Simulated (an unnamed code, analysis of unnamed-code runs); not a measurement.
# Al_Ti in K2TiF6 (P-3m1), charge −1, part 2 of 2

Wanted: the geometry of Al_Ti at charge −1 in K2TiF6 (P-3m1), and the states that it brings. We take a cell of 54 host atoms with 1 Ti taken out and 1 Al put in.

unnamed code; plane-wave PAW DFT, r2SCAN; relaxation and single points of a defect supercell at fixed charge in a uniform background.

So far: Starting point; Relaxation, r2SCAN.

### Step 3. Single point on the relaxed structure

Level of this step: plane-wave PAW DFT, r2SCAN; single point of a charged defect supercell on the structure relaxed with r2SCAN; PAW set soft_1 (unnamed code).

This run also reports how far each state near the gap is spread.

The input, qm1.point/input.yaml:

```yaml
crystal:
  checkpoint: "../qm1.relax_smeared.run"
  host: checkpoint
total_charge: -1
basis:
  ecutwfc: 500
  xc_grid: 2
hamiltonian:
  xc: r2scan
  pseudopotentials: { kind: paw, paw: { folder: soft_1 } }
kpoints:
  mp_grid: { grid: [1, 1, 1] }
scf:
  occupations: { method: fermi_dirac, width: 0.01 }
  max_iter: 60
output:
  forces: true
  eigenvalues: true
  charged_corrections:
    epsilon: [2.35, 2.35, 2.3]
    static_epsilon: [9.48, 9.48, 10.72]
    defect_position: [0.333333, 0.666667, 0.5]
  eigenstates: { localisation: true }
  populations: true
  band_densities: [{ bands: [v1, v1] }, { bands: [c1, c1] }]
  write_density: true
  write_potential: true
  volumetric_format: npy
checkpoint:
  read: "../qm1.relax_smeared.run"
  write: "../qm1.point.run"
  compress: false
  write_wavefunctions: false
  write_every: 100000
```

Run with:

```sh
$ dft run input.yaml --threads 4 --pin off --max-ram 11304MiB --backend cpu --events-out ev --progress --plain --runs-dir out
```

Numbers of over 12 decimals in the logs are rounded to 6 here.

The log of the run:

```text
[...]
crystal.checkpoint: the structure is that of <dir>, a `relax` run, at its step 5: its result, under r2scan at a charge of -1 e; 54 atoms read, 0 with a starting moment; crystal.structure_sha256 for this input is
[...]
Crystal: 54 atoms, lattice volume = 777.746 Å³
Basis set: ecut = 500 eV, 19761 PW (Γ), exchange–correlation on 150×150×144 points (8 copies of the dense FFT grid, shifted against one another)
Bands: 266, of which v1, the nominal top of the filled ones, is band 212 counted from 1 (211 counted from 0)
Symmetry: 1 space group operations
[...]
k-points: 1
[...]
Stability of the state it starts from, as read at its close in the unpolarized treatment: not read negative (Ritz values of 1 − χ₀K, real part plus size of imaginary part, from 1.1 to 1.3, by its mixing steps under no symmetry)
[...]
SCF iter   1: F=—  HF=-60803.848562 eV  |F-HF|=—  |Δ(HF+E_count)|=         —  Δρ=9.39e-7  dr2=7.79e-9  dr2_τ=7.21e-10  ethr=5.80e-12  ⟨swp⟩=4.0  Hψ=685  notcnv=0
[...]
SCF iter   2: F=-60803.848562 eV  HF=-60803.848562 eV  |F-HF|=4.22e-10  |Δ(HF+E_count)|=   1.40e-9  Δρ=5.87e-7  dr2=3.65e-9  dr2_τ=2.05e-10  ethr=1.84e-12  ⟨swp⟩=5.0  Hψ=1086  notcnv=0
SCF 1 converged in 2 iterations: F = -60803.848562 eV  dr2 = 3.65e-9
[...]
SCF converged after 2 iterations
Free energy (F): -60803.848562 eV
[...]
Internal energy: -60803.848562 eV  (E = F + TS)
E sigma→0 (E₀):  -60803.848562 eV
Fermi energy:    4.187881 eV
[...]
--- Forces (eV/Å), atoms counted from 1 ---
  atom   1  K      0.00170352    -0.00070132     0.00115642
  atom   2  K     -0.00096027     0.00015684    -0.00009262
  [... 8 atoms left out ...]
  atom  11  F      0.00021909    -0.00023972    -0.00262618
  [... 2 atoms left out ...]
  atom  14  F     -0.00002679     0.00056601    -0.00202219
  [... 1 atom left out ...]
  atom  16  F     -0.00045156     0.00011908    -0.00339522
  [... 14 atoms left out ...]
  atom  31  K      0.00110531     0.00090150    -0.00016576
  atom  32  K      0.00092365     0.00068922    -0.00168105
  atom  33  K     -0.00128309    -0.00028799     0.00035181
  [... 1 atom left out ...]
  atom  35  Al     0.00005966     0.00024994     0.00020237
  [... 11 atoms left out ...]
  atom  47  F     -0.00029692    -0.00030928     0.00293842
  [... 1 atom left out ...]
  atom  49  F     -0.00058941     0.00145530     0.00289901
  [... 3 atoms left out ...]
  atom  53  F     -0.00135741    -0.00103221     0.00245731
  [... 1 atom left out ...]
  max |Σ_I F_I| component: 8.39e-4 eV/Å
[...]
F Makov-Payne    = n/a  (the rows are of the electrons' constant alone; dft place-levels tells what screens the charge)
[...]
--- Band table (eV) ---
[...]
--- Löwdin populations: 54 sites ---
  site symbol       q [e]
     0      K      8.1377
     1      K      8.1377
  [... 8 atoms left out ...]
    10      F      7.6470
  [... 2 atoms left out ...]
    13      F      7.6469
  [... 1 atom left out ...]
    15      F      7.6469
  [... 14 atoms left out ...]
    30      K      8.1376
    31      K      8.1377
    32      K      8.1377
  [... 1 atom left out ...]
    34     Al      1.5633
  [... 11 atoms left out ...]
    46      F      7.6469
  [... 1 atom left out ...]
    48      F      7.6469
  [... 3 atoms left out ...]
    52      F      7.6469
  [... 1 atom left out ...]
  spilling = 0.002980 (of n_electrons = 424.000000)
--- Band densities, each state counted as filled ---
  window                                       electrons  max residual (eV)  cut levels
  bands: [v1, v1]                               2.000000             2.2e-9           1
  bands: [c1, c1]                               2.000000             1.8e-5           0
```

It took 7.4 s on 4 threads of Arm Neoverse V1, shared host; peak memory 1.2 GiB.

From eigenstates.tsv, first k-point; energies on the run's zero. The participation number counts the atoms that a state is spread over, of 54; bands count from 0.

| spin | band | energy (eV) | occupation | participation | largest share on | share |
| --- | --- | --- | --- | --- | --- | --- |
| both | 206 | 1.558 | 2.00 | 7.0 | F49 | 0.16 |
| both | 207 | 1.558 | 2.00 | 7.0 | F47 | 0.17 |
| both | 208 | 1.710 | 2.00 | 7.6 | F53 | 0.15 |
| both | 209 | 1.928 | 2.00 | 6.4 | F49 | 0.16 |
| both | 210 | 2.032 | 2.00 | 5.5 | F47 | 0.22 |
| both | 211 | 2.032 | 2.00 | 5.5 | F14 | 0.25 |
| both | 212 | 6.337 | 0.00 | 5.8 | Ti36 | 0.27 |
| both | 213 | 6.373 | 0.00 | 3.7 | Ti36 | 0.37 |
| both | 214 | 6.373 | 0.00 | 3.7 | Ti36 | 0.37 |
| both | 215 | 6.388 | 0.00 | 5.3 | Ti36 | 0.29 |
| both | 216 | 6.394 | 0.00 | 6.2 | Ti8 | 0.32 |

Under r2SCAN at the zone centre alone, the highest filled state is spread over 6 of 54 atoms, and the lowest empty one, 4.31 eV above it, is spread over 6 of 54 atoms.

Löwdin populations of the atoms near the centre, and their excess over far atoms of the same element, which can also hold differences between inequivalent host sites (the log counts sites from 0):

| atom | distance from the centre (Å) | electrons | excess |
| --- | --- | --- | --- |
| Al35 | 0.01 | 1.563 | - |
| F49 | 1.82 | 7.647 | 0.108 |
| F47 | 1.82 | 7.647 | 0.108 |
| F53 | 1.82 | 7.647 | 0.108 |
| F14 | 1.83 | 7.647 | 0.108 |
| F16 | 1.83 | 7.647 | 0.108 |
| F11 | 1.83 | 7.647 | 0.108 |
| K32 | 3.38 | 8.138 | - |

Smooth density of the highest filled band in the ac plane at fractional y = 0.667, through the centre, with atoms of K and Ti and F and Al within 0.45 Å of it.

Ten steps, logarithmic in the rise over the least value, from '0' (0.00 Å⁻³) to '9' (0.58 Å⁻³), each cell a mean:
```
0000000000000000000000000000
0000000000000000000000000000
0000000000000000000000000000
0000000000000000000000000000
0000000000000000000000000000
0000010000000000000000000000
0000232100000000000000000000
0001476310000000000000000000
0002698410000000000000000000
0025995200000000000000000000
0025773000000000000000000000
0012431000000121100000000000
0000100000002564200000000000
0000000000002796310000000000
0000000000036985200000000000
0000000000037961000000000000
0000000000024541000000000000
0000000000001210000000000000
0000000000000000000000000000
0000000000000000000000000000
0000000000000000000000000000
0000000000000000000000000000
0000000000000000000000000000
0000000000000000000000000000
```
Columns run along a (9.9 Å), rows up along c (9.2 Å). Atoms in or near the plane, at fractional coordinates: K at (0.02, 0.36), K at (0.66, 0.16), Ti at (0.33, 0.00), F at (0.49, 0.39), F at (0.18, 0.11), K at (0.00, 0.84), K at (0.65, 0.64), Al at (0.33, 0.50), F at (0.49, 0.89), F at (0.18, 0.61).

Smooth density of the lowest empty band in the ac plane at fractional y = 0.667, through the centre, with atoms of K and Ti and F and Al within 0.45 Å of it.

Ten steps, logarithmic in the rise over the least value, from '_' (0.000 Å⁻³) to '@' (0.054 Å⁻³), each cell a mean:
```
____________::==##@@%%==::______________________________
______________::##@@%%--__..--..________________________
______________::==**++::__----..________________________
________________::--::..__--::__________________________
..________________________....__________________________
________________________________________________________
________________________________________________________
____________________________________..__________________
________________________________________________________
__________________________________________________......
________________________________________________........
__________________________________________________......
______________________________________........__________
______________________________________........__________
______________________________________....______________
________________________________________________________
....____________________________________________________
________________________________________________________
____________________________________..__________________
________..::____......__________________________________
________::==....--==--::________________________________
______..--::__::**%%**--________________________________
______..::..__..##@@%%::________________________________
____________::++%%@@%%**--______________________________
```
Columns run along a (9.9 Å), rows up along c (9.2 Å). Atoms in or near the plane, at fractional coordinates: K at (0.02, 0.36), K at (0.66, 0.16), Ti at (0.33, 0.00), F at (0.49, 0.39), F at (0.18, 0.11), K at (0.00, 0.84), K at (0.65, 0.64), Al at (0.33, 0.50), F at (0.49, 0.89), F at (0.18, 0.61).

Electrostatic potential energy in the ac plane at fractional y = 0.667, through the centre, with atoms of K and Ti and F and Al within 0.45 Å of it. With pseudopotentials it is smooth inside the atoms' cores, unlike the true potential.

Ten even steps from '0' (-40 eV) to '9' (11 eV), each cell a mean:
```
8899997300026789999999999998
5688998631255115999999999875
0258999876773003999999999841
0048999999996226999999999730
0158999999999889999999999741
4579999999999999988899999875
8899999999999998754578999988
9999768999999998510158999999
9997103898999997300047999999
9996102776789998510158999999
9999545667668999865678999999
9999998689867999988899999999
7789998679867789999999999988
2368998766664126999999999874
0037999987883005999999999851
0037999999996237999999999851
1258999999999889999999999863
6789999999999999887788999987
8999999999999999742258999999
9999658999999998510026899999
9996103888899998510026899999
9995002664578998742258999999
9998435510147899887788999999
9999987300026899999999999999
```
Columns run along a (9.9 Å; values clipped at the 3rd and 97th percentile), rows up along c (9.2 Å). Atoms in or near the plane, at fractional coordinates: K at (0.02, 0.36), K at (0.66, 0.16), Ti at (0.33, 0.00), F at (0.49, 0.39), F at (0.18, 0.11), K at (0.00, 0.84), K at (0.65, 0.64), Al at (0.33, 0.50), F at (0.49, 0.89), F at (0.18, 0.61).

From the caveats of place-levels on the r2SCAN run of this state at the zone centre alone, each cut to its opening words:

- charge −1: it parts from the run at its places by a charge that spreads by about 1.5 Å along one vector (1.5 Å or more is wide), by its potential at epsilon [2.35, 2.35, [...]
- charge −1: its only k-point is the zone centre, where a defect's energies can be off by tenths of an eV or more
- charge −1: its alignment with the host at atomic sites is doubtful: the mean over the far sites moves by -0.0864 eV from their farther parts to their nearer, more than [...]

### Step 4. What came out

| Quantity | Value |
| --- | --- |
| charge | −1 |
| total moment | none, the run has no spin polarisation |
| energy gained in the first finished relaxation of this state as set up | 1.01 eV, from the randomly displaced start |
| largest displacement from the ideal sites | 0.19 Å |
| neighbours of Al35 | F 1.82, F 1.82, F 1.82, F 1.82, F 1.82, F 1.82 Å |
| move of Al35 off its site | 0.00 Å |
| highest filled state at the first k-point | spread over 6 of 54 atoms |
| lowest empty state at the first k-point | 4.31 eV above it, spread over 6 of 54 atoms |

**Reading.** At charge −1 the cell relaxes by 1.01 eV from its start (a figure that depends in part on that start) in its first finished relaxation; after the last one (r2SCAN) atoms stand up to 0.19 Å from the ideal sites; at the first k-point the highest filled state is spread over 6 of 54 atoms and the lowest empty one lies 4.31 eV above it. place-levels (r2SCAN) holds charge −1 at 0 μB. The energy fell by 1.012 eV from the randomly displaced start; against the sites as typed, K31 ends farthest off, by 0.19 Å, once the mean shift is taken out. Against a neutral run at the same places, place-levels reads the difference in charge as narrow (1.48 Å where it is widest against the cell, wide from 1.48 Å); the carrier so read can be that of either run. Limits: sampling at the zone centre alone can move energies of charged and open-shell states by tenths of an eV or more in cells of this size; r2SCAN makes the gap too small and tends to spread out bound carriers.

[Logs are printed without paths, hosts, clocks, repeated set-up lines and the standing remarks that a program may print on its own settings, such as how far it seeks lower states.]

[Hosts, paths, dates, database ids (printed as entryN), source tags and the programs' standing remarks are cut or masked in the printed files.]

[A defect's name tells the site on which it was built; relaxed atoms can leave that site.]

[For some hosts the program warned that the k-mesh of the response run may be too coarse for force constants and the static dielectric constant; such warnings are not shown here.]
